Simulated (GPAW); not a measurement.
# Angle-resolved view of monolayer T-TaSe2, part 4 of 5

How far below the vacuum do the levels of monolayer T-TaSe2 lie, and where along the normal do they sit? The plain 1×1 cell leaves out the charge-density wave that the real sheet forms. Spin–orbit coupling is left out of the bands unless a step names it.

GPAW 26.7.0; DFT, PBEsol, PAW datasets of GPAW, plane waves, scalar-relativistic.

So far. Step 4 (Bands by layer): The largest force component on a free atom is 0.005 eV/Å, so the atoms are at rest for these settings too. The starting moments died away, so the state found is non-magnetic.

## (5) Maps in the surface zone

Analysers record intensity over the zone at fixed energy, so the same weights are taken on a square grid of wave vectors.

The input, run.py:

```python
import json
import numpy as np
from ase import Atoms
from ase.parallel import paropen
from gpaw import GPAW, PW, FermiDirac, Mixer, MixerDif, setup_paths

setup_paths.insert(0, '.')
atoms = Atoms(['Se', 'Ta', 'Se'],
              cell=[[3.492971, 0.0, 0.0], [-1.746485, 3.025002, 0.0], [0.0, 0.0, 18.269615]],
              scaled_positions=[[0.666667, 0.333333, 0.589151], [-0.0, 0.0, 0.500003], [0.333333, 0.666667, 0.410862]],
              pbc=(True, True, True),
              magmoms=[0.0, -0.6, 0.0])
params = dict(mode=PW(420),
              xc='PBEsol',
              kpts={'size': (12, 12, 1), 'gamma': True},
              occupations=FermiDirac(0.05),
              nbands=-8,
              maxiter=200,
              txt='gs.txt',
              mixer=MixerDif(0.05, 8, 80))
atoms.calc = calc = GPAW(**params)
atoms.get_potential_energy()
ef = calc.get_fermi_level()
nk, ns = len(calc.get_ibz_k_points()), calc.get_number_of_spins()
out = dict(free=atoms.get_potential_energy(force_consistent=True), ef=ef, nel=calc.get_number_of_electrons(), cell=atoms.cell[:], frac=atoms.get_scaled_positions(wrap=False),
           eig=[[calc.get_eigenvalues(k, s) for k in range(nk)] for s in range(ns)], forces=atoms.get_forces(apply_constraint=False), moments=atoms.get_magnetic_moments())
out['v'] = calc.get_electrostatic_potential().mean(axis=(0, 1))
kpts = [[0.28397, -0.262085, 0.0], [0.355573, -0.297887, 0.0], [0.427176, -0.333688, 0.0], [0.498779, -0.36949, 0.0], ..., [0.0, 0.0, 0.0]]  # list cut here
bands = calc.fixed_density(kpts=kpts, symmetry='off', txt='bands.txt', convergence={'bands': -2})
out['band_e'] = [[bands.get_eigenvalues(k, s) for k in range(len(kpts))] for s in range(ns)]
bands.write('bands.gpw', mode='all')
with paropen('out.json', 'w') as f:
    json.dump(out, f, default=lambda a: a.tolist())
```

On the command line:

```sh
> gpaw-setup -f PBEsol Se > setup.log
> gpaw-setup -f PBEsol Ta > setup.log
> OMP_NUM_THREADS=1 mpirun -n 4 gpaw python run.py > run.log
```

Numbers of over 12 decimals in the logs are rounded to 6 here.

What it wrote:

```text
__  _  _
 | _ |_)|_||  |
 |__||  | ||/\| - 26.7.0

units:  Angstrom and eV
cores:  4
OpenMP: True

Versions:

Paths:

Git-hashes:

OMP_NUM_THREADS: 1

Environment variables:
  GPAW_CPUPY:          False
  GPAW_DEBUG:          False
  GPAW_MPI_BACKEND:    cgpaw
  GPAW_MPI_OPTIONS:    None
  GPAW_NO_C_EXTENSION: False
  GPAW_NO_GPU_MPI:     False
  GPAW_TRACE:          False
  GPAW_USE_GPUS:       False

Input parameters:
  mode=PW(ecut=420.0),
  kpts=MonkhorstPack(size=(12, 12, 1), gamma=True),
  maxiter=200,
  mixer=Pulay(name='pulay', nmaxold=8, beta=0.05, weight=80, sigma=0.015, g_ss=None),
  nbands=-8,
  occupations=Occupations(name='fermi-dirac', width=0.05, fixmagmom=False),
  xc=XC(name='PBEsol')

Diagonalizing LCAO Hamiltonian
Converting LCAO to pw mode

            Se

       Ta
         Se

Atoms  # Å, Bohr magnetons
|   | symbol |         x |        y |         z |    initial magnetic moments |
|---|--------|-----------|----------|-----------|-----------------------------|
| 0 |     Se |  1.746487 | 1.008333 | 10.763562 | ( 0.0000,  0.0000,  0.0000) |
| 1 |     Ta |  0.000000 | 0.000000 |  9.134862 | ( 0.0000,  0.0000, -0.6000) |
| 2 |     Se | -0.000001 | 2.016669 |  7.506291 | ( 0.0000,  0.0000,  0.0000) |

Unit cell  # Å
| periodic |         x |        y |         z |   lengths |     angles |
|----------|-----------|----------|-----------|-----------|------------|
|      yes |  3.492971 | 0.000000 |  0.000000 |  3.492971 |  90.000000 |
|      yes | -1.746485 | 3.025002 |  0.000000 |  3.492971 |  90.000000 |
|      yes |  0.000000 | 0.000000 | 18.269615 | 18.269615 | 119.999990 |

Number of symmetries: 1
Symmetry operations  # r_c * U_cc + t_c -> r_c
|   | kind |            matrix            |
|---|------|------------------------------|
| 0 |  E   |  1, 0, 0,  0, 1, 0,  0, 0, 1 |

BZ-sampling:
  Number of BZ points: 144
  Number of IBZ points: 74

  Monkhorst-Pack size: [12, 12, 1]
  Monkhorst-Pack shift: [0.041667, 0.041667, 0.0]

K-points  # in reciprocal-cell coordinates
|     |                                coordinates |     weight |
|-----|--------------------------------------------|------------|
|   0 | ( -0.00000000,  -0.00000000,   0.00000000) | 0.00694444 |
|   1 | ( -0.00000000,   0.08333333,   0.00000000) | 0.01388889 |
|   2 | ( -0.00000000,   0.16666667,   0.00000000) | 0.01388889 |
|   3 | ( -0.00000000,   0.25000000,   0.00000000) | 0.01388889 |
|   4 | ( -0.00000000,   0.33333333,   0.00000000) | 0.01388889 |
|   5 | ( -0.00000000,   0.41666667,   0.00000000) | 0.01388889 |
|   6 | ( -0.00000000,   0.50000000,   0.00000000) | 0.00694444 |
|   7 | (  0.08333333,  -0.41666667,   0.00000000) | 0.01388889 |
|   8 | (  0.08333333,  -0.33333333,   0.00000000) | 0.01388889 |
|   9 | (  0.08333333,  -0.25000000,   0.00000000) | 0.01388889 |
| ... |                                            |            |
|  73 | (  0.50000000,   0.50000000,   0.00000000) | 0.00694444 |

Plane wave coefficients: 3800
Cutoff: 420.0 eV

Spin-components: 2 (collinear spins)
Bands:           21
Projectors:      16
Spin-degeneracy: 1
Datatype:        complex128

  Storage: CPU
  Wave functions: 187_126_464 bytes (46_781_616 per core)
  Projectors: 102_474_016 bytes (25_618_504 per core)

Parallelization:
  kpt:    4
  domain: 1
  band:   1

Density:
  Valence electrons: 25.0
  Components: 2
  Grid points: [18 18 90]
  Charge: 0.0  # |e|

Potential:
  Grid points: [18 18 90]

species:
  Se:
    name:    Selenium
    Z:       34.0
    valence: 6
    core:    28
    charge:  0.0  # [|e|]
    compensation charges:
      type: gauss
      rc: 0.27  # [Å]
      lmax: 2
    cutoffs:
      filter: 1.77  # [Å]
      core: 2.67  # [Å]
    projectors
    | kind |    occ | energy [eV] | rcut [Å] |
    |------|--------|-------------|----------|
    |   4s |  2.000 |     -17.281 |    0.847 |
    |   4p |  4.000 |      -6.511 |    1.005 |
    |    s |        |       9.930 |    0.847 |
    |    p |        |      20.700 |    1.005 |
    |    d |        |       0.000 |    0.847 |

    Using partial waves for Se as LCAO basis

  Ta:
    name:    Tantalum
    Z:       73.0
    valence: 13
    core:    60
    charge:  0.0  # [|e|]
    compensation charges:
      type: gauss
      rc: 0.42  # [Å]
      lmax: 2
    cutoffs:
      filter: 2.36  # [Å]
      core: 3.45  # [Å]
    projectors
    | kind |    occ | energy [eV] | rcut [Å] |
    |------|--------|-------------|----------|
    |   5s |  2.000 |     -72.818 |    1.365 |
    |   6s |  2.000 |      -5.457 |    1.365 |
    |   5p |  6.000 |     -39.444 |    1.349 |
    |   6p |  0.000 |      -1.369 |    1.349 |
    |   5d |  3.000 |      -3.632 |    1.307 |
    |    d |        |      23.579 |    1.307 |

    Using partial waves for Ta as LCAO basis

Reference energy: -556162.803519  # eV

eigensolver:
  PPCG
  Converge bands: occupied
  niter=2

density mixing:
  Pulay-Mixer
  Linear mixing parameters: 0.05
  Old densities: 8
  Fourier metric: weight=80, sigma=0.015

occupation numbers:
  Fermi-Dirac:
    width: 0.0500  # eV

poisson solver:
  ecut: 3360.0  # eV

xc functional:
  name: PBEsol with 2 nearest neighbor stencil

Initialization done in: 2.074 s

convergence criteria:
- Maximum [total energy] change in last 3 cyles: 0.0005 eV / valence electron
- Maximum integral of absolute [dens]ity change: 0.0001 electrons / valence electron
- Maximum integral of absolute [eigenst]ate change: 4e-08 eV^2 / valence electron
maximum number of iterations: 200

SCF iterations
|iter     |     time |      energy | eigst |  dens |  magmom |
|---------|----------|-------------|-------|-------|---------|
|iter:   1|       0s |  -20.892016 | +0.00 |       |  -0.5990|
|iter:   2|       6s |  -20.839286 | -1.67 | -1.08 |  -0.5775|
|iter:   3|      11s |  -20.640680 | -1.70 | -1.12 |  -0.4537|
|iter:   4|      17s |  -20.625490 | -2.82 | -1.33 |  -0.4222|
|iter:   5|      23s |  -20.608622 | -2.20 | -1.38 |  -0.2849|
|iter:   6|      28s |  -20.621961 | -2.43 | -1.65 |  -0.1669|
|iter:   7|      34s |  -20.609557 | -2.57 | -1.80 |  -0.1315|
|iter:   8|      40s |  -20.609741c| -4.09 | -2.17 |  -0.0970|
|iter:   9|      46s |  -20.609447c| -3.84 | -2.31 |  -0.0766|
|iter:  10|      51s |  -20.609609c| -5.17 | -2.55 |  -0.0674|
|iter:  11|      57s |  -20.609864c| -5.42 | -2.63 |  -0.0510|
|iter:  12|      62s |  -20.610088c| -5.43 | -2.80 |  -0.0322|
|iter:  13|      68s |  -20.610158c| -5.98 | -2.98 |  -0.0250|
|iter:  14|      73s |  -20.610259c| -5.16 | -3.03 |  -0.0015|
|iter:  15|      79s |  -20.610259c| -6.65 | -3.88 |  -0.0016|
|iter:  16|      84s |  -20.610260c| -6.99 | -3.92 |  -0.0004|
|iter:  17|      89s |  -20.610260c| -7.62c| -4.15c|  -0.0009|

Converged in 17 steps
SCF loop duration: 94.165 s (5.539 s/step)
Energy contributions relative to reference atoms: (reference = -556162.803519)

Energy contributions:
  Kinetic:          20.424013
  Coulomb:         -21.856844
  Zero:             -0.377018
  External:          0.000000
  Xc:              -18.794238
  Entropy:          -0.012346
  Spinorbit:         0.000000
  ----------------------------
  Free energy:     -20.616433
  Extrapolated:    -20.610260

dipole moment: (-6.275063, -10.868785, 0.000114)  # |e|*Ang

Total magnetic moment: (0.000000, 0.000000, -0.000921)

Local magnetic moments
|        x |        y |         z |
|----------|----------|-----------|
| 0.000000 | 0.000000 |  0.000063 |  # Se   0
| 0.000000 | 0.000000 | -0.000643 |  # Ta   1
| 0.000000 | 0.000000 |  0.000063 |  # Se   2

Fermi level: -0.434
Eigenvalues  # (at kpt = [-0.000, -0.000, 0.000])
| band index |      eig [eV] | occ [0-1] |      eig [eV] | occ [0-1] |
|------------|---------------|-----------|---------------|-----------|
|          0 |       -69.070 |     1.000 |       -69.071 |     1.000 |
|        ... |               |           |               |           |
|          4 |       -15.071 |     1.000 |       -15.070 |     1.000 |
|          5 |       -13.904 |     1.000 |       -13.904 |     1.000 |
|          6 |        -6.425 |     1.000 |        -6.425 |     1.000 |
|          7 |        -3.661 |     1.000 |        -3.661 |     1.000 |
|          8 |        -3.661 |     1.000 |        -3.661 |     1.000 |
|          9 |        -2.846 |     1.000 |        -2.846 |     1.000 |
|         10 |        -0.585 |     0.954 |        -0.585 |     0.953 |
|         11 |        -0.585 |     0.954 |        -0.585 |     0.953 |
|         12 |        -0.320 |     0.093 |        -0.321 |     0.094 |
|         13 |        -0.320 |     0.093 |        -0.321 |     0.094 |
|         14 |        -0.234 |     0.018 |        -0.236 |     0.019 |
|         15 |         3.420 |     0.000 |         3.420 |     0.000 |
|         16 |         3.584 |     0.000 |         3.584 |     0.000 |
|         17 |         3.584 |     0.000 |         3.584 |     0.000 |
|         18 |         4.062 |     0.000 |         4.061 |     0.000 |
|         19 |         4.365 |     0.000 |         4.365 |     0.000 |
|         20 |         4.812 |     0.000 |         4.812 |     0.000 |

No gap
No difference between direct/indirect transitions

Forces  # eV/Ang
|        x |        y |        z |
|----------|----------|----------|
| -0.00001 |  0.00001 |  0.00374 |  # Se   0
|  0.00000 | -0.00000 |  0.00137 |  # Ta   1
|  0.00001 | -0.00001 | -0.00512 |  # Se   2

Force computation time: 0.322  # s

timing:  # [seconds]
  Total:  197.850  # ━━━━━━━━━━━━━━━━━━━━━━━━━━━━━━━━━━━━━━━━━━━━━━━━━━━━━━━━
  Init:     1.653  # ╸
  SCF:     94.165  # ━━━━━━━━━━━━━━━━━━━━━━━━━━╸
  Forces:   0.322  #

Max RSS: 395.684  # MiB
```

Wall time 3.3 min (4 MPI ranks of Arm Neoverse V1, shared host); 13 min of CPU time.

A(k, E = +0.00 eV), top over kx and ky. Zero: Fermi level; centre [0, 0, 0]; axes [1, 0, 0], [0, 1, 0].

Values in eV⁻¹, 12 rows by 16 columns, each cell a mean:
```
0.32 0.43 0.35 0.28 0.03 0.03 1.01 0.04 0.04 1.01 0.03 0.03 0.28 0.35 0.43 0.32
0.36 0.37 0.09 0.02 0.01 0.03 1.21 0.03 0.03 1.21 0.03 0.01 0.02 0.09 0.37 0.36
0.14 0.23 0.21 0.55 0.13 0.04 0.80 0.04 0.04 0.80 0.04 0.13 0.55 0.21 0.23 0.14
0.21 0.03 0.02 0.12 0.35 0.22 0.26 0.10 0.10 0.26 0.22 0.35 0.12 0.02 0.03 0.21
0.27 0.63 0.28 0.06 0.03 0.12 0.79 0.91 0.91 0.79 0.12 0.03 0.06 0.28 0.63 0.27
0.02 0.07 0.13 0.31 0.59 0.33 0.88 0.74 0.74 0.88 0.33 0.59 0.31 0.13 0.07 0.02
0.02 0.07 0.13 0.31 0.59 0.33 0.88 0.74 0.74 0.88 0.33 0.59 0.31 0.13 0.07 0.02
0.27 0.63 0.28 0.06 0.03 0.12 0.79 0.91 0.91 0.79 0.12 0.03 0.06 0.28 0.63 0.27
0.21 0.03 0.02 0.12 0.35 0.22 0.26 0.10 0.10 0.26 0.22 0.35 0.12 0.02 0.03 0.21
0.14 0.23 0.21 0.55 0.13 0.04 0.80 0.04 0.04 0.80 0.04 0.13 0.55 0.21 0.23 0.14
0.36 0.37 0.09 0.02 0.01 0.03 1.21 0.03 0.03 1.21 0.03 0.01 0.02 0.09 0.37 0.36
0.32 0.43 0.35 0.28 0.03 0.03 1.01 0.04 0.04 1.01 0.03 0.03 0.28 0.35 0.43 0.32
```
Columns: kx (Å⁻¹) from -1.29 to 1.29; rows upwards: ky (Å⁻¹) from -1.29 to 1.29.

A(k, E = -0.50 eV), top over kx and ky. Zero: Fermi level; centre [0, 0, 0]; axes [1, 0, 0], [0, 1, 0].

Ten even steps from '0' (0.00 eV⁻¹) to '9' (1.88 eV⁻¹):
```
371000000909000000173
000000000505000000000
000000000404000000000
000000000606000000000
233000000909000000332
500130000303000031005
090007000070000700090
002200300000003002200
000025220000022520000
000000000191000000000
000000000717000000000
000000000191000000000
000025220000022520000
002200300000003002200
090007000070000700090
500130000303000031005
233000000909000000332
000000000606000000000
000000000404000000000
000000000505000000000
371000000909000000173
```
Columns: kx (Å⁻¹) from -1.29 to 1.29; rows upwards: ky (Å⁻¹) from -1.29 to 1.29.

Levels are drawn here with a half width of 0.08 eV, so heights of A(k,E) don't compare between steps with other widths.

In the map at +0.00 eV the intensity peaks 0.00 Å⁻¹ from the map's centre (the map runs past the first zone), and 15 % of the points pass 30 % of that peak; the grid step of 0.13 Å⁻¹ is coarse against sharp contours.

(Continued in part 5 of 5.)

[Logs are printed without paths, hosts, clocks, repeated set-up lines and the standing remarks that a program may print on its own settings, such as how far it seeks lower states.]

[Hosts, paths, dates, database ids (printed as entryN), source tags and the programs' standing remarks are cut or masked in the printed files.]

[Maps of the electrostatic potential energy from the unnamed code leave out the sawtooth potential of an applied field or a dipole correction, so their vacuum need not be flat; work functions include it.]
